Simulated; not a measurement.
# V_Rb in Rb2PtC2 (P-3m1), charge +1, part 2 of 2

One charge state (+1) of a vacancy in Rb2PtC2 (P-3m1), run in a cell of 40 host atoms with 1 Rb taken out.

Plane-wave PAW DFT, PBEsol; relaxation and single points of a defect supercell at fixed charge in a uniform background.

So far: The starting structure; Geometry, PBEsol.

## 3. Single point on the relaxed structure

Level of this step: plane-wave PAW DFT, PBEsol; single point of a charged defect supercell on the structure relaxed with PBEsol.

This run also reports how far each state near the gap is spread.

The input, qp1.point/input.yaml:

```yaml
crystal:
  checkpoint: "../qp1.relax.run"
  host: checkpoint
total_charge: 1
basis:
  ecutwfc: 420
  xc_grid: 2
hamiltonian:
  xc: pbesol
kpoints:
  mp_grid: { grid: [1, 1, 1], shift: [0.25, 0.25, 0.25] }
scf:
  occupations: { method: fixed }
  max_iter: 60
output:
  forces: true
  eigenvalues: true
  charged_corrections:
    epsilon: [3.53, 3.53, 15.04]
    static_epsilon: [6.22, 6.22, 25.74]
    defect_position: [0.333333, 0.666667, 0.35955]
  eigenstates: { localisation: true }
  populations: true
  band_densities: [{ bands: [v1, v1] }, { bands: [c1, c1] }]
  write_density: true
  write_potential: true
  volumetric_format: npy
checkpoint:
  read: "../qp1.relax.run"
  write: "../qp1.point.run"
  compress: false
  write_wavefunctions: false
  write_every: 100000
```

Started as:

```
> dft run input.yaml --threads 4 --pin off --max-ram 6594MiB --backend cpu --events-out ev --progress --plain --runs-dir out
```

Numbers of over 12 decimals in the logs are rounded to 6 here.

What it wrote:

```text
[...]
crystal.checkpoint: the structure is that of <dir>, a `relax` run, at its step 7: its result, under pbesol at a charge of 1 e; 39 atoms read, 0 with a starting moment; crystal.structure_sha256 for this input is
[...]
Crystal: 39 atoms, lattice volume = 1027.138 Å³
Basis set: ecut = 420 eV, 20021 PW (Γ), exchange–correlation on 144×144×144 points (8 copies of the dense FFT grid, shifted against one another)
Bands: 210, of which v1, the nominal top of the filled ones, is band 171 counted from 1 (170 counted from 0)
Symmetry: 1 space group operations
[...]
k-points: 1
[...]
Stability of the state it starts from, as read at its close in the unpolarized treatment: not read negative (Ritz values of 1 − χ₀K, real part plus size of imaginary part, from 1.1 to 1.1, by its mixing steps under no symmetry)
[...]
SCF iter   1: F=—  HF=-151276.168547 eV  |F-HF|=—  |Δ(HF+E_count)|=         —  Δρ=1.82e-6  dr2=7.71e-8  ethr=7.13e-11  ⟨swp⟩=3.0  Hψ=519  notcnv=0
[...]
SCF iter   5: F=-151276.168547 eV  HF=-151276.168547 eV  |F-HF|=8.73e-11  |Δ(HF+E_count)|=   6.93e-9  Δρ=1.54e-6  dr2=1.51e-8  ethr=2.25e-11  ⟨swp⟩=6.0  Hψ=1050  notcnv=0
SCF 1 converged in 5 iterations: F = -151276.168547 eV  dr2 = 1.51e-8
[...]
SCF converged after 5 iterations
Free energy (F): -151276.168547 eV
[...]
Internal energy: -151276.168547 eV  (E = F + TS)
E sigma→0 (E₀):  -151276.168547 eV
Fermi energy:    5.246729 eV
[...]
--- Forces (eV/Å), atoms counted from 1 ---
  atom   1  Rb     0.00060952    -0.00056678     0.00402875
  atom   2  Rb    -0.00440502    -0.00303813     0.00247307
  [... 8 atoms left out ...]
  atom  11  Rb     0.00313022    -0.00276489     0.00215304
  [... 1 atom left out ...]
  atom  13  C      0.00047498     0.00321903    -0.00053038
  [... 3 atoms left out ...]
  atom  17  Pt     0.00204356    -0.00246796     0.00092702
  [... 5 atoms left out ...]
  atom  23  C      0.00110105    -0.00378221     0.01117278
  [... 3 atoms left out ...]
  atom  27  Pt    -0.00296801     0.00252468    -0.00967321
  [... 2 atoms left out ...]
  atom  30  Rb    -0.00094657    -0.00013946     0.00332446
  [... 2 atoms left out ...]
  atom  33  C     -0.00535515    -0.00006698     0.00055611
  atom  34  C      0.00322901     0.00466292    -0.00226524
  [... 2 atoms left out ...]
  atom  37  Pt     0.00440176    -0.00199461     0.00341162
  [... 2 atoms left out ...]
  max |Σ_I F_I| component: 2.82e-5 eV/Å
[...]
F Makov-Payne    = n/a  (the rows are of the electrons' constant alone; dft place-levels tells what screens the charge)
[...]
--- Band table (eV) ---
[...]
--- Löwdin populations: 39 sites ---
  site symbol       q [e]
     0     Rb      8.2373
     1     Rb      8.2530
  [... 8 atoms left out ...]
    10     Rb      8.2351
  [... 1 atom left out ...]
    12      C      4.5158
  [... 3 atoms left out ...]
    16     Pt     18.0230
  [... 5 atoms left out ...]
    22      C      4.5148
  [... 3 atoms left out ...]
    26     Pt     18.0238
  [... 2 atoms left out ...]
    29     Rb      8.2378
  [... 2 atoms left out ...]
    32      C      4.5189
    33      C      4.5478
  [... 2 atoms left out ...]
    36     Pt     18.0219
  [... 2 atoms left out ...]
  spilling = 0.004160 (of n_electrons = 342.000000)
--- Band densities, each state counted as filled ---
  window                                       electrons  max residual (eV)  cut levels
  bands: [v1, v1]                               2.000000             1.0e-9           0
  bands: [c1, c1]                               2.000000             9.5e-7           0
```

The job ended after 13 s (4 threads of Arm Neoverse V2, shared host; peak memory 1.4 GiB).

States next to the filling edge at the first k-point, on the run's own zero (eigenstates.tsv). The participation number counts the atoms that a state is spread over, of 39; bands count from 0.

```
spin  band  energy (eV)  occupation  participation  largest share on  share
both   165        5.174        2.00           17.0              Pt17   0.11
both   166        5.193        2.00           20.9              Pt27   0.09
both   167        5.204        2.00           19.4               Pt3   0.10
both   168        5.221        2.00           19.7              Pt17   0.10
both   169        5.238        2.00           22.0               Pt3   0.07
both   170        5.247        2.00           22.0               Pt3   0.07
both   171        5.249        0.00           22.5              Pt17   0.07
both   172        7.557        0.00           26.3               Pt3   0.07
both   173        7.594        0.00           25.1              Pt12   0.08
both   174        7.640        0.00           25.9              Pt32   0.08
both   175        7.780        0.00           32.6              Pt32   0.06
```

Under PBEsol at one point at (¼, ¼, ¼), the highest filled state is spread over 22 of 39 atoms, and the lowest empty one, 0.00 eV above it, is spread over 23 of 39 atoms.

Löwdin populations of the atoms near the centre, and their excess over far atoms of the same element, which can also hold differences between inequivalent host sites (the log counts sites from 0):

```
atom  distance from the centre (Å)  electrons  excess
 C33                          3.20      4.519  -0.021
 C23                          3.21      4.515  -0.025
 C13                          3.22      4.516  -0.024
Pt37                          3.41     18.022  -0.012
Pt17                          3.42     18.023  -0.011
Pt27                          3.43     18.024  -0.011
Rb11                          3.54      8.235  -0.018
 Rb1                          3.55      8.237  -0.015
```

Smooth density of the highest filled band in the ab plane at fractional z = 0.363, through the centre, with atoms of Rb and C within 0.45 Å of it.

Ten steps, logarithmic in the rise over the least value, from '_' (0.00 × 1e-2 Å⁻³) to '@' (1.05 × 1e-2 Å⁻³), each cell a mean:
```
%%%%##++==--..____..--==++********++==::..__..::--==**%%@@@@
##**++==--..______..--==++******++==--........::--++**%%%%%%
++==--::..________..::--==++++====--::..__....::--==++******
----::..__________..::::--------::..________..::----========
::....______________............______________........::::::
..______________________________________________..::__..::::
______......____________________..........____--++==........
__....::::....______________....::::::::....::==++::....____
::--------::..____________..::--======--::........::::____..
==++++++==::..__________..::==++++++++==--....::::::__..::--
++****++==::..________..::--++******++==--::::..____::--==++
==****++--::..______..::--==++--++++==--::....____::==++**++
++**++==::..________..--==****++++==--::..______::--++**##++
++==--::..________..::==++****++==--::..______..--==++****++
----::..__________..--==++++++==--::..______..::--====++====
::..______________..::----==----::..________..::::--------::
______________________..::--::..__________................__
____........______::::__::--::________......____..::..______
..::::::::......==++==::----..__....::::..____::====::::::..
::--------::..--++**::==--..__::------::....::====::==--::::
==++++++==--..::--::----....--==++====--::..::::--++==::::--
########++==::....::..__::==++****++++--::..__::====::::==**
@@@@@@##**==--::..____::==**####****++--::____::::::--++**%%
%%@@@@##++==::..____::==++****--****++--..____..::--++##@@@@
```
Columns run along a (10.7 Å), rows up along b (10.7 Å). Atoms in or near the plane, at fractional coordinates: Rb at (0.33, 0.17), C at (0.00, 0.00), Rb at (0.83, 0.17), Rb at (0.83, 0.67).

Smooth density of the lowest empty band in the ab plane at fractional z = 0.363, through the centre, with atoms of Rb and C within 0.45 Å of it.

Values in units of 1e-3 Å⁻³, 13 rows by 16 columns, each cell a mean:
```
4.4 1.3 0.2 0.0 0.1 0.2 1.0 2.3 1.7 0.6 0.2 0.0 0.1 0.5 2.6 6.2
0.8 0.2 0.1 0.0 0.1 0.3 0.8 0.9 0.5 0.1 0.0 0.0 0.1 0.5 1.3 1.7
0.1 0.0 0.0 0.0 0.1 0.2 0.2 0.1 0.0 0.0 0.0 0.0 0.1 0.2 0.2 0.1
0.1 0.1 0.1 0.1 0.1 0.0 0.0 0.0 0.0 0.1 0.1 0.0 0.2 0.4 0.4 0.1
0.5 0.6 0.4 0.1 0.0 0.0 0.0 0.2 0.5 0.5 0.3 0.1 0.4 0.7 0.4 0.2
1.7 1.7 0.6 0.1 0.0 0.1 0.4 1.4 1.8 1.1 0.5 0.1 0.4 0.5 0.4 1.1
1.5 1.5 0.4 0.0 0.0 0.3 1.2 2.0 1.5 1.5 0.4 0.1 0.1 0.4 1.5 1.9
0.9 0.4 0.1 0.0 0.1 0.4 0.8 1.4 1.6 0.6 0.2 0.1 0.2 0.6 1.5 1.3
0.2 0.0 0.0 0.0 0.1 0.1 0.3 0.4 0.3 0.1 0.0 0.0 0.1 0.2 0.3 0.3
0.0 0.0 0.1 0.1 0.0 0.1 0.1 0.1 0.1 0.1 0.1 0.0 0.1 0.3 0.1 0.1
0.3 0.4 0.3 0.1 0.3 0.3 0.6 0.2 0.4 0.6 0.3 0.1 0.8 0.6 0.3 0.1
2.6 2.1 0.7 0.1 0.4 0.7 0.2 0.7 1.9 1.5 0.5 0.1 0.1 0.2 0.2 0.9
6.4 3.3 0.6 0.1 0.1 0.1 0.4 1.3 1.5 1.2 0.4 0.1 0.1 0.1 1.2 5.2
```
Columns run along a (10.7 Å), rows up along b (10.7 Å). Atoms in or near the plane, at fractional coordinates: Rb at (0.33, 0.17), C at (0.00, 0.00), Rb at (0.83, 0.17), Rb at (0.83, 0.67).

Valence density in the ab plane at fractional z = 0.363, through the centre, with atoms of Rb and C within 0.45 Å of it. It is the smooth field of the valence electrons, not physical close to the nuclei.

Ten even steps from '_' (0.0 e/Å³) to '@' (2.0 e/Å³), each cell a mean:
```
**--..__________________..--++==::..__________________..==##
::..____________________....::..______________________..::--
________________________________________________________....
____________________________________________________________
______________________________________________________..____
________________________________________________..--==--::__
______________________________________________::##@@@@##--__
____________________________________________::##@@**@@##::__
__________________________________________..++@@@@@@%%--____
......________________________......______..==##%%++::______
----..______________________..----::..______..::::..____..::
**==..____________________::==**++::..________________..::++
==::..__________________..--++++--..__________________..==**
..______________________..::--::..____________________..::::
__________________________....__________________________..__
____________________________________________________________
______________________....____________________________..____
__________________..--====::____________________..--====::__
________________::##@@@@##--__________________::##@@@@##--__
______________::##@@**@@##::________________::##@@**@@##::__
____________..==@@@@@@%%--________________..==@@@@@@%%--____
......______..==##%%++::______........____..==##%%**::______
====::..______..::::..____..::====::..______..::::..____..::
@@**::..________________..::++##++::__________________..--**
```
Columns run along a (10.7 Å), rows up along b (10.7 Å). Atoms in or near the plane, at fractional coordinates: Rb at (0.33, 0.17), C at (0.00, 0.00), Rb at (0.83, 0.17), Rb at (0.83, 0.67).

## 4. A twin run

A result that moves with a numerical setting isn't converged in it, so settings are changed against the first run's last step.

The input, qp1.try0/input.yaml:

```yaml
crystal:
  lattice:
    - [10.68232646, 6.0e-08, 0.0]
    - [-5.34116328, 9.25116606, 0.0]
    - [0.0, 0.0, 10.39360989]
  atoms:
    - { symbol: Rb, position: [0.17735264, 0.35579615, 0.16237985] }
    - { symbol: Rb, position: [0.33293582, 0.16696836, 0.36020841] }
[... 8 atom lines left out ...]
    - { symbol: Rb, position: [0.17764903, 0.82237654, 0.16498272] }
[... 1 atom line left out ...]
    - { symbol: C, position: [-0.00810238, 0.49612461, 0.30421785] }
    - { symbol: C, position: [-0.00906595, 0.49604503, 0.18102739] }
[... 2 atom lines left out ...]
    - { symbol: Pt, position: [-0.00593811, 0.49742765, 0.4921827] }
[... 5 atom lines left out ...]
    - { symbol: C, position: [0.50358445, 0.00782246, 0.30469518] }
    - { symbol: C, position: [0.50379193, 0.00855672, 0.18148864] }
[... 2 atom lines left out ...]
    - { symbol: Pt, position: [0.50322667, 0.00701012, 0.49267359] }
[... 2 atom lines left out ...]
    - { symbol: Rb, position: [0.644929, 0.82314178, 0.16234417] }
[... 2 atom lines left out ...]
    - { symbol: C, position: [0.50327174, 0.49655805, 0.30444521] }
    - { symbol: C, position: [0.50389684, 0.49653225, 0.1812681] }
[... 2 atom lines left out ...]
    - { symbol: Pt, position: [0.50192447, 0.4966895, 0.49252203] }
[... 1 atom line left out ...]
    - { symbol: C, position: [0.50038864, 0.49842593, 0.68111802] }
  host:
    repeats: [2, 2, 2]
    atoms:
      - { symbol: Rb, position: [0.33333333, 0.66666667, 0.27499644] }
      - { symbol: Rb, position: [0.66666667, 0.33333333, 0.72500356] }
      - { symbol: Pt, position: [0.0, 0.0, 0.0] }
      - { symbol: C, position: [0.0, 0.0, 0.6225614] }
      - { symbol: C, position: [0.0, 0.0, 0.3774386] }
total_charge: 1
basis:
  ecutwfc: 420
  xc_grid: 3
hamiltonian:
  xc: pbesol
kpoints:
  mp_grid: { grid: [1, 1, 1], shift: [0.25, 0.25, 0.25] }
scf:
  occupations: { method: fixed }
  mixing: { preconditioner: ldos }
  max_iter: 60
output:
  forces: true
  eigenvalues: true
  charged_corrections:
    epsilon: [3.53, 3.53, 15.04]
    static_epsilon: [6.22, 6.22, 25.74]
    defect_position: [0.333333, 0.666667, 0.35955]
```

What it wrote:

```text
Error: inconsistent input (scf.mixing.preconditioner, scf.occupations.method): ldos needs the smeared local DOS at the Fermi level to build its model. [...]
```

Run time: 0.01 s. Hardware: 4 threads; peak memory 0.1 GiB.

The program refused the input before any cycle.

The program's message: “Error: inconsistent input (scf.mixing.preconditioner, scf.occupations.method): ldos needs the smeared local DOS at the Fermi level to build its model. [...]”

What was changed: basis.xc_grid = 3 (was 2) and scf.mixing.preconditioner = "ldos".

## 5. A variation

The same structure is run with another model, to see what that does to the forces and levels; the change is named below.

qp1.try1/input.yaml, as its differences from qp1.try0/input.yaml of step 4:

```diff
@@ -40,5 +40,6 @@
   ecutwfc: 420
-  xc_grid: 3
+  xc_grid: 2
 hamiltonian:
   xc: pbesol
+  pseudopotentials: { kind: paw, source: dft }
 kpoints:
@@ -46,4 +47,3 @@
 scf:
-  occupations: { method: fixed }
-  mixing: { preconditioner: ldos }
+  occupations: { method: fermi_dirac, width: 0.3 }
   max_iter: 60
```

What it wrote:

```text
[...]
Warning: basis.ecutwfc = 420 eV is below the records' recommended 820 eV, and the density's cutoff is lower with it unless basis.ecutrho_ratio is high enough to keep the records' density cutoff: compare with a run at a higher cutoff
band count auto-derived: 232 (N_el = 342.0; filled up to band 171; 210 by the electrons, moments and atoms)
[...]
Crystal: 39 atoms, lattice volume = 1027.138 Å³
Basis set: ecut = 420 eV, 20021 PW (Γ), exchange–correlation on 144×144×144 points (8 copies of the dense FFT grid, shifted against one another)
Bands: 232, of which v1, the nominal top of the filled ones, is band 171 counted from 1 (170 counted from 0)
Symmetry: 1 space group operations
[...]
k-points: 1
[...]
SCF iter   1: F=—  HF=-151633.856924 eV  |F-HF|=—  |Δ(HF+E_count)|=         —  Δρ=1.24e-1  dr2=2.74e2  ethr=3.10e-3  ⟨swp⟩=10.0  Hψ=1270  notcnv=0
[...]
SCF iter  11: F=-151593.023438 eV  HF=-151593.023438 eV  |F-HF|=8.70e-9  |Δ(HF+E_count)|=   2.85e-9  Δρ=1.45e-6  dr2=1.91e-8  ethr=2.92e-11  ⟨swp⟩=14.0  Hψ=1322  notcnv=0
SCF 1 converged in 11 iterations: F = -151593.023438 eV  dr2 = 1.91e-8
[...]
SCF converged after 11 iterations
Free energy (F): -151593.023438 eV
[...]
Internal energy: -151590.874255 eV  (E = F + TS)
E sigma→0 (E₀):  -151591.948847 eV
Entropy (-TS):   -2.149183 eV (-55.107 meV/atom)
Fermi energy:    5.848598 eV
[...]
--- Forces (eV/Å), atoms counted from 1 ---
  atom   1  Rb     0.00092029     0.00886291     0.00886674
  atom   2  Rb     0.00704072     0.00071273    -0.00527829
  [... 8 atoms left out ...]
  atom  11  Rb     0.00832829    -0.00758855     0.00026831
  [... 1 atom left out ...]
  atom  13  C      0.00750260     0.02468678     0.02554657
  [... 3 atoms left out ...]
  atom  17  Pt    -0.02427636    -0.02788204     0.01451022
  [... 5 atoms left out ...]
  atom  23  C      0.00256514     0.01766608     0.02268939
  [... 3 atoms left out ...]
  atom  27  Pt    -0.00776878    -0.03158791     0.00739495
  [... 2 atoms left out ...]
  atom  30  Rb    -0.01099464    -0.00993578     0.00598733
  [... 2 atoms left out ...]
  atom  33  C     -0.01024979     0.00220063     0.04557764
  atom  34  C     -0.00175919    -0.01517899    -0.04921552
  [... 2 atoms left out ...]
  atom  37  Pt     0.01284146     0.01753449    -0.00228490
  [... 2 atoms left out ...]
  max |Σ_I F_I| component: 1.04e-4 eV/Å
[...]
--- Band table (eV) ---
[...]
```

Elapsed: 19 s, on 4 threads; peak memory 1.6 GiB; 72 s of CPU time.

The run converged with other settings, drawn as a test and not checked for convergence; the results below rest on the first set.

What was changed: hamiltonian.pseudopotentials = {"kind": "paw", "source": "dft"}, scf.occupations.method = "fermi_dirac" (was "fixed") and scf.occupations.width = 0.3.

## 6. Results

| Property | Result |
| --- | --- |
| charge | +1 |
| total moment | none, the run has no spin polarisation |
| energy over the lowest state of this charge, uncorrected | 0.06 eV |
| energy gained in the first finished relaxation of this state as set up | 0.97 eV, from the randomly displaced start |
| largest displacement from the ideal sites | 0.35 Å |
| atoms nearest to the centre | C 3.20, C 3.21, C 3.22, Pt 3.41, Pt 3.42, Pt 3.43 Å |
| highest filled state at the first k-point | spread over 22 of 39 atoms |
| lowest empty state at the first k-point | 0.00 eV above it, spread over 23 of 39 atoms |

What this shows: At charge +1 the cell relaxes by 0.97 eV from its start (a figure that depends in part on that start) in its first finished relaxation; after the last one (PBEsol) atoms stand up to 0.35 Å from the ideal sites; at the first k-point the highest filled state is spread over 22 of 39 atoms and the lowest empty one lies 0.00 eV above it. Another run of this charge, with another spin or start, lies 0.06 eV lower under PBEsol at one point at (¼, ¼, ¼), a margin that sampling or further relaxation can turn. The energy fell by 0.974 eV from the randomly displaced start; against the sites as typed, Rb11 ends farthest off, by 0.35 Å, once the mean shift is taken out. Atoms in the farther half of the cell moved by 0.10 Å (median): the host may distort by itself, the coarse k-points may move its atoms, or the cell is too small for the defect's strain, so these moves and energies may not be those of an isolated defect. Limits: one k-point off the zone centre stands for the whole zone; PBEsol makes the gap too small and tends to spread out bound carriers; spin–orbit coupling, which can matter with heavy atoms, is left out.

[Logs are printed without paths, hosts, clocks, repeated set-up lines and the standing remarks that a program may print on its own settings, such as how far it seeks lower states.]

[Hosts, paths, dates, database ids (printed as entryN), source tags and the programs' standing remarks are cut or masked in the printed files.]

[A defect's name tells the site on which it was built; relaxed atoms can leave that site.]

[For some hosts the program warned that the k-mesh of the response run may be too coarse for force constants and the static dielectric constant; such warnings are not shown here.]
